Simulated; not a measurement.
# Charge state 0 of V_Al-H in Al2O3 (R-3c), part 2 of 2

Wanted: the geometry of V_Al-H at charge 0 in Al2O3 (R-3c), and the states that it brings. We take a cell of 80 host atoms with 1 Al taken out and 1 H put in.

Plane-wave PAW DFT, PBEsol; relaxation and single points of a defect supercell.

So far. Step 2 (Relaxation, PBEsol): Neighbours of the added atoms: H80: O48 0.99, O25 2.20, O19 2.21 Å.

### Step 3. Single point on the relaxed structure

Level of this step: plane-wave PAW DFT, PBEsol; single point of a neutral defect supercell on the structure relaxed with PBEsol.

Defect states can disperse in a cell of this size, so the energy is taken again at a 2×2×2 shifted mesh, on the relaxed structure. This run also reports how far each state near the gap is spread, and the spin density at the nuclei.

The sampling is now a 2×2×2 shifted mesh.

Input file q0_M2.point/input.yaml:

```yaml
crystal:
  checkpoint: "../q0_M2.relax.run"
  host: checkpoint
basis:
  ecutwfc: 420
  xc_grid: 2
hamiltonian:
  xc: pbesol
kpoints:
  mp_grid: { grid: [2, 2, 2], shift: [0.5, 0.5, 0.5] }
magnetization:
  spin_polarized: true
  initial_magnetization: 2
  spin_locking: { lock_magnetization: hard }
scf:
  occupations: { method: fermi_dirac, width: 0.01 }
  max_iter: 80
output:
  forces: true
  eigenvalues: true
  charged_corrections:
    epsilon: [3.3, 3.3, 3.26]
    static_epsilon: [9.72, 9.72, 11.81]
    defect_position: [0.426048, 0.426048, 0.426048]
  eigenstates: { localisation: true }
  populations: true
  efg: {}
  band_densities: [{ bands: [v1, v1] }, { bands: [c1, c1] }]
  write_density: true
  write_potential: true
  volumetric_format: npy
  elf: true
checkpoint:
  read: "../q0_M2.relax.run"
  write: "../q0_M2.point.run"
  compress: false
  write_wavefunctions: false
  write_every: 100000
```

Launch:

```bash
$ dft run input.yaml --threads 8 --pin off --max-ram 22609MiB --backend cpu --events-out ev --progress --plain --runs-dir out
```

Numbers of over 12 decimals in the logs are rounded to 6 here.

Output:

```text
[...]
crystal.checkpoint: the structure is that of <dir>, a `relax` run, at its step 11: its result, under pbesol at a charge of 0 e; 80 atoms read, 0 with a starting moment; crystal.structure_sha256 for this input is
[...]
Crystal: 80 atoms, lattice volume = 684.980 Å³
Basis set: ecut = 420 eV, 13367 PW (Γ), exchange–correlation on 144×144×144 points (8 copies of the dense FFT grid, shifted against one another)
Bands: 272, of which v1, the nominal top of the filled ones, is band 191 counted from 1 (190 counted from 0)
Symmetry: 1 space group operations
[...]
k-points: 4 of 8 (time reversal used)
[...]
Stability of the state it starts from, as read at its close in the collinear treatment: not read negative (Ritz values of 1 − χ₀K, real part plus size of imaginary part, from 0.98 to 1.1, by its mixing steps under no symmetry); [...]
Starting moments: Σ|m| = 2 μB on 80 of 80 sites; this step starts from the density that it was given
[...]
iter 1 solved again at ethr=3.88e-5 eV; its pass at ethr=3.10e-3 eV (dr2=1.48e-1 eV) is discarded
SCF iter   1: F=—  HF=-43312.543741 eV  |F-HF|=—  |Δ(HF+E_count)|=         —  Δρ=4.30e-3 (↑2.39e-4 ↓4.30e-3)  dr2=1.45e-1  dr2_m=2.92e-2  M=2.000 μB ∫|m|=2.144 μB  β_m=0.30  ethr=3.88e-5  ⟨swp⟩=10.4  Hψ=15561  notcnv=0  defer=7
[...]
spin=Collinear: Kerker preconditioning applied to the charge; magnetization (m = ρ↑ − ρ↓) channel mixes plain (no charge-response kernel on spin).
SCF iter   2: F=—  HF=-43312.544502 eV  |F-HF|=—  |Δ(HF+E_count)|=   7.61e-4  Δρ=4.42e-3 (↑5.27e-4 ↓4.42e-3)  dr2=1.62e-1  dr2_m=2.74e-2  M=2.000 μB ∫|m|=2.143 μB  β_m=0.24  ethr=3.79e-5  ⟨swp⟩=2.0  Hψ=2757  notcnv=0  defer=66
[...]
SCF iter  17: F=-43312.538583 eV  HF=-43312.538583 eV  |F-HF|=7.01e-9  |Δ(HF+E_count)|=  4.37e-10  Δρ=8.56e-7 (↑3.85e-7 ↓8.56e-7)  dr2=1.09e-8  dr2_m=1.06e-9  M=2.000 μB ∫|m|=2.138 μB  ethr=1.26e-11  ⟨swp⟩=6.5  Hψ=8974  notcnv=0
SCF 1 converged in 17 iterations: F = -43312.538583 eV  dr2 = 1.09e-8
[...]
SCF converged after 17 iterations
[...]
Magnetization: 2.0000 μB (192.0000 up, 190.0000 down)
Absolute magnetization: 2.1396 μB (∫|ρ↑−ρ↓|, with the PAW one-centre terms)
[...]
Per-site moments (μB) at R_I (Å): [(-0.00190574, 0.776243), (-0.000138737, 0.765936), (-6.382600030719532e-6, 0.765330), [... 77 left out ...]
Free energy (F): -43312.538583 eV
[...]
Internal energy: -43312.533388 eV  (E = F + TS)
E sigma→0 (E₀):  -43312.535986 eV
Entropy (-TS):   -0.005196 eV (-0.065 meV/atom)
Fermi energy:    7.534165 (↑ 10.473072, ↓ 7.534165) eV
[...]
--- Forces (eV/Å), atoms counted from 1 ---
  atom   1  Al     0.00325088    -0.02931915    -0.00320340
  atom   2  Al    -0.01247042     0.02623634    -0.00085738
  [... 14 atoms left out ...]
  atom  17  O     -0.04515501    -0.00905316     0.01866977
  [... 1 atom left out ...]
  atom  19  O     -0.02466676    -0.02277669    -0.03385583
  [... 4 atoms left out ...]
  atom  24  O     -0.05310995    -0.07506913    -0.00655924
  atom  25  O      0.05696686     0.01550910    -0.03460763
  [... 6 atoms left out ...]
  atom  32  Al     0.05240847    -0.06167131     0.06773596
  [... 13 atoms left out ...]
  atom  46  O     -0.00329765     0.02870934     0.04816276
  [... 1 atom left out ...]
  atom  48  O      0.03353004    -0.01409312    -0.00967342
  [... 13 atoms left out ...]
  atom  62  Al    -0.05012877    -0.02504348    -0.00017761
  [... 17 atoms left out ...]
  atom  80  H     -0.03967531     0.00808732     0.00127667
  max |Σ_I F_I| component: 1.83e-5 eV/Å
--- PAW observables at the nuclei: V_zz in 10²¹ V/m², potentials from the cell's mean, atoms counted from 1 ---
  atom   1  Al V_zz =    +0.349215   η = 0.1310   by run symmetry: allowed
            electrostatic potential = -1231.476465 V   contact ρ = 10036.685705 e/Å³   contact ρ_s (e/Å³): all electrons -0.101635, valence -0.102774
  [... 30 lines on atoms farther from the defect left out ...]
  atom  17  O  V_zz =    -2.701662   η = 0.2157   by run symmetry: allowed
[...]
atom  19  O  V_zz =    +4.070363   η = 0.8622   by run symmetry: allowed
[...]
atom  24  O  V_zz =    +2.969443   η = 0.8280   by run symmetry: allowed
[...]
atom  25  O  V_zz =    +5.364983   η = 0.7839   by run symmetry: allowed
[...]
atom  32  Al V_zz =    +0.523112   η = 0.8600   by run symmetry: allowed
[...]
atom  46  O  V_zz =    -2.511852   η = 0.4861   by run symmetry: allowed
[...]
atom  48  O  V_zz =    +9.683632   η = 0.4898   by run symmetry: allowed
[...]
atom  62  Al V_zz =    +0.570233   η = 0.8970   by run symmetry: allowed
[...]
atom  80  H  V_zz =    +3.395446   η = 0.0378   by run symmetry: allowed
[...]
--- Band table (eV; the first three rows and the last of 8) ---
[...]
[... further k-points left out ...]
--- Löwdin populations: 80 sites ---
  site symbol       q [e]    m [muB]
     0     Al      1.7402    -0.0121
     1     Al      1.7360    -0.0011
  [... 14 atoms left out ...]
    16      O      6.7099     0.2350
  [... 1 atom left out ...]
    18      O      6.6948     0.2836
  [... 4 atoms left out ...]
    23      O      6.6693     0.3081
    24      O      6.6835     0.3075
  [... 6 atoms left out ...]
    31     Al      1.7302    -0.0114
  [... 13 atoms left out ...]
    45      O      6.7040     0.2500
  [... 1 atom left out ...]
    47      O      6.6547     0.0058
  [... 13 atoms left out ...]
    61     Al      1.7325    -0.0107
  [... 17 atoms left out ...]
    79      H      0.5898    -0.0022
  spilling = 0.008033 (of n_electrons = 382.000000)
--- Band densities, each state counted as filled ---
  window                                       electrons  max residual (eV)  cut levels
  bands: [v1, v1]                    1.000000 + 1.000000             1.3e-7           0
  bands: [c1, c1]                    1.000000 + 1.000000             3.7e-5           0
```

It took 1.9 min on 8 threads of Arm Neoverse V2, shared host; peak memory 6.5 GiB; 12 min of CPU time.

Under PBEsol at a 2×2×2 shifted mesh the largest force component on this structure is 0.14 eV/Å, so it isn't at rest in these settings.

States next to the filling edge at the first k-point, on the run's own zero (eigenstates.tsv). The participation number counts the atoms that a state is spread over, of 80; bands count from 0.

```
spin  band  energy (eV)  occupation  participation  largest share on  share
down   184        7.063        1.00           39.3               O19   0.06
down   185        7.133        1.00           41.5               O25   0.05
down   186        7.169        1.00           34.9               O19   0.06
down   187        7.263        1.00           23.3               O25   0.13
down   188        7.480        0.99           11.4               O46   0.22
down   189        7.526        0.69            7.7               O24   0.27
down   190        7.569        0.03           11.2               O46   0.20
down   191        7.714        0.00            7.8               O19   0.24
down   192       13.697        0.00           79.1               H80   0.02
down   193       15.162        0.00           78.0               H80   0.02
down   194       16.151        0.00           33.9               H80   0.12
  up   186        7.044        1.00           36.7               O19   0.07
  up   187        7.079        1.00           28.9               O24   0.10
  up   188        7.137        1.00           23.4               O17   0.13
  up   189        7.172        1.00           21.0               O46   0.13
  up   190        7.254        1.00           26.9               O17   0.12
  up   191        7.266        1.00           29.8               O19   0.10
  up   192       13.674        0.00           79.1               H80   0.02
  up   193       15.135        0.00           77.8               H80   0.02
  up   194       16.123        0.00           27.8               H80   0.14
  up   195       16.244        0.00           58.5               H80   0.06
  up   196       16.415        0.00           66.5               O44   0.03
```

Löwdin populations of the atoms near the centre, and their excess over far atoms of the same element, which can also hold differences between inequivalent host sites (the log counts sites from 0):

```
atom  distance from the centre (Å)  electrons  excess
 H80                          1.03      0.590       -
 O48                          1.88      6.655  -0.118
 O19                          1.97      6.695  -0.078
 O25                          1.98      6.683  -0.089
 O24                          2.11      6.669  -0.104
 O46                          2.12      6.704  -0.069
 O17                          2.13      6.710  -0.063
 Al1                          2.56      1.740   0.005
```

The largest moments in the atoms' spheres: O25 0.25, O24 0.24, O19 0.23, O46 0.20, O17 0.19, O78 0.08 μB.

Isotropic hyperfine couplings from the contact spin densities (Fermi contact term with core polarisation, no dipolar part), the largest:

```
atom  isotope  distance from the centre (Å)  contact spin density (e/Å³)  A (MHz)
 Al1     27Al                          2.56                       -0.102     -8.8
Al62     27Al                          2.71                       -0.100     -8.7
Al32     27Al                          2.70                       -0.100     -8.6
 O25      17O                          1.98                        0.183     -8.2
 O19      17O                          1.97                        0.182     -8.2
Al23     27Al                          3.55                      -0.0734     -6.3
 O24      17O                          2.11                        0.124     -5.6
Al63     27Al                          3.51                      -0.0634     -5.5
 O46      17O                          2.12                        0.118     -5.3
Al20     27Al                          3.22                      -0.0595     -5.1
```

Spin density in the ac plane at fractional y = 0.426, through the centre, with atoms of O and Al and H within 0.45 Å of it.

Ten even steps from '_' (0.00 e/Å³) to '@' (0.15 e/Å³), each cell a mean:
```
__________________________________________________________
__________________________________________________________
__________________________________________________________
__________________________________________________________
__________________________________________________________
__________......__________________________________________
__________..====..________________________________________
____________--++::..________..____________________________
______________..++@@--____________________________________
________________::%%**::__________________________________
__________________..::..__________________________________
__________________________________________________________
__________________________________________________________
__________________________________________________________
__________________________________________________________
__________________________________________________________
__________________________________________________________
__________________________..--..__________________________
__________________________..--==..________________________
__________________________..----..________________________
____________________________::++::________________________
______________________________......______________________
__________________________________________________________
__________________________________________________________
```
Columns run along a (10.3 Å), rows up along c (10.3 Å). Atoms in or near the plane, at fractional coordinates: O at (0.03, 0.22), O at (0.28, 0.12), Al at (0.42, 0.93), O at (0.03, 0.72), O at (0.27, 0.64), Al at (0.93, 0.43), O at (0.53, 0.21), O at (0.78, 0.13), Al at (0.93, 0.92), O at (0.53, 0.72), O at (0.78, 0.62), H at (0.53, 0.46).

Electrostatic potential energy in the ac plane at fractional y = 0.426, through the centre, with atoms of O and Al and H within 0.45 Å of it. With pseudopotentials it is smooth inside the atoms' cores, unlike the true potential.

Values in eV, 13 rows by 16 columns, each cell a mean:
```
  6  13  13  11   9  -3   0  -3   6  13  13  11   9  -3  -1  -3
 -3  10  11   7   5   6  -3  -4  -3  10  11   7   4   5  -3  -4
  4  10  12   6  -3   2   8   3   5  10  11   5  -4   1   8   2
-16   7  12   6  -6   2   9  -8 -15   7  12   8  -3   2   8  -8
 -3   2   8   7 -18  -9  12  11  -4   2   9   8 -19 -12  11  11
 13  11   9  10  11   8  13  13  13  11   9  10   6  -4   7  12
 11  13  12  12  13  14  13   8   7  12  12  11   9  -4  -4   0
  0  12  12   9   9  13  14  11   2  10  12   9   7   2  -2   0
 -1  10  11   5  -1   6  13  14  13  12  11   5   0   5   3  -3
 -1  10  12   9   0  -1   8   4   7  12  12   9  -1  -2   7  -3
-19   1  10   6 -15   0  10   0 -20   3  10   6 -16  -2   9   2
 11   8   8  10  -7 -13  10  13   8   7   8  10  -6 -14  10  13
 13  13  11  11   9   0   0   8  13  13  12  11   9   0   0   8
```
Columns run along a (10.3 Å; values clipped at the 3rd and 97th percentile), rows up along c (10.3 Å). Atoms in or near the plane, at fractional coordinates: O at (0.03, 0.22), O at (0.28, 0.12), Al at (0.42, 0.93), O at (0.03, 0.72), O at (0.27, 0.64), Al at (0.93, 0.43), O at (0.53, 0.21), O at (0.78, 0.13), Al at (0.93, 0.92), O at (0.53, 0.72), O at (0.78, 0.62), H at (0.53, 0.46).

Valence density in the ac plane at fractional y = 0.426, through the centre, with atoms of O and Al and H within 0.45 Å of it. It is the smooth field of the valence electrons, not physical close to the nuclei.

Values in e/Å³, 13 rows by 16 columns, each cell a mean:
```
0.2 0.1 0.1 0.4 0.5 0.2 0.1 0.1 0.2 0.1 0.2 0.5 0.5 0.2 0.1 0.1
0.2 0.2 0.1 0.3 0.6 0.4 0.2 0.1 0.2 0.2 0.1 0.3 0.7 0.4 0.2 0.1
0.4 0.1 0.1 0.2 0.3 0.2 0.3 0.6 0.4 0.1 0.1 0.2 0.2 0.2 0.3 0.7
2.8 0.6 0.2 0.8 1.4 0.4 0.3 1.7 2.7 0.6 0.2 0.6 1.1 0.4 0.3 1.7
1.5 1.0 0.2 0.6 3.2 1.9 0.3 0.4 1.6 1.0 0.2 0.6 3.3 2.3 0.3 0.4
0.1 0.2 0.1 0.1 0.4 0.7 0.2 0.1 0.1 0.2 0.1 0.1 0.6 1.3 0.5 0.1
0.1 0.1 0.1 0.2 0.1 0.1 0.1 0.1 0.2 0.1 0.1 0.3 0.2 0.2 0.2 0.1
0.2 0.2 0.2 0.5 0.5 0.1 0.0 0.1 0.3 0.2 0.1 0.5 0.7 0.3 0.1 0.1
0.2 0.1 0.1 0.2 0.4 0.3 0.1 0.1 0.1 0.1 0.1 0.2 0.4 0.4 0.3 0.3
1.2 0.2 0.1 0.3 0.4 0.2 0.3 0.9 0.7 0.1 0.1 0.3 0.4 0.2 0.4 1.4
2.9 1.0 0.2 0.8 2.6 1.1 0.3 1.2 2.9 0.9 0.2 0.8 2.7 1.2 0.2 1.1
0.4 0.5 0.2 0.3 2.0 2.3 0.4 0.2 0.6 0.6 0.2 0.3 2.0 2.5 0.5 0.1
0.1 0.1 0.1 0.2 0.2 0.5 0.3 0.1 0.1 0.1 0.1 0.2 0.2 0.5 0.3 0.1
```
Columns run along a (10.3 Å), rows up along c (10.3 Å). Atoms in or near the plane, at fractional coordinates: O at (0.03, 0.22), O at (0.28, 0.12), Al at (0.42, 0.93), O at (0.03, 0.72), O at (0.27, 0.64), Al at (0.93, 0.43), O at (0.53, 0.21), O at (0.78, 0.13), Al at (0.93, 0.92), O at (0.53, 0.72), O at (0.78, 0.62), H at (0.53, 0.46).

From the caveats of place-levels on the PBEsol run of this state at a 2×2×2 shifted mesh, each cut to its opening words:

- charge 0 (2 μB): its displacements don't fall off away from the defect: farther atoms stand 0.011 Å off the host's places

### Step 4. Outcome

```
charge                                                                 : 0
total moment                                                           : 2.00 μB, locked in the input
energy gained in the first finished relaxation of this state as set up : 2.81 eV, from the start as set up
largest displacement from the places given at the start                : 0.39 Å
atoms nearest to the centre                                            : H 1.03, O 1.88, O 1.97, O 1.98, O 2.11, O 2.12, O 2.13 Å
states at the filling edge                                             : filled in part
largest moment in an atom's sphere                                     : 0.25 μB on O25; 2 others come within a tenth of that
```

In words: At charge 0 the cell relaxes by 2.81 eV from its start (a figure that depends in part on that start) in its first finished relaxation; after the last one (PBEsol) atoms stand up to 0.39 Å from the places given at the start. place-levels (PBEsol) holds charge 0 at 2 μB (lowest) and 0 μB (0.15 eV over the lowest), and puts (+1/0) at -0.01 eV and (0/−1) at 0.56 eV above the valence top, with a gap of 6.03 eV. The energy fell by 2.806 eV from the randomly displaced start; against the sites as typed, H80 ends farthest off, by 0.39 Å, once the mean shift is taken out. Under PBEsol at a 2×2×2 shifted mesh, some levels at the filling edge are filled in part, under a smearing of 0.01 eV. Keep in mind: PBEsol makes the gap too small and tends to spread out bound carriers; force components of up to 0.14 eV/Å remain in a run at the final settings.

[Logs are printed without paths, hosts, clocks, repeated set-up lines and the standing remarks that a program may print on its own settings, such as how far it seeks lower states.]

[Hosts, paths, dates, database ids (printed as entryN), source tags and the programs' standing remarks are cut or masked in the printed files.]

[A defect's name tells the site on which it was built; relaxed atoms can leave that site.]

[For some hosts the program warned that the k-mesh of the response run may be too coarse for force constants and the static dielectric constant; such warnings are not shown here.]
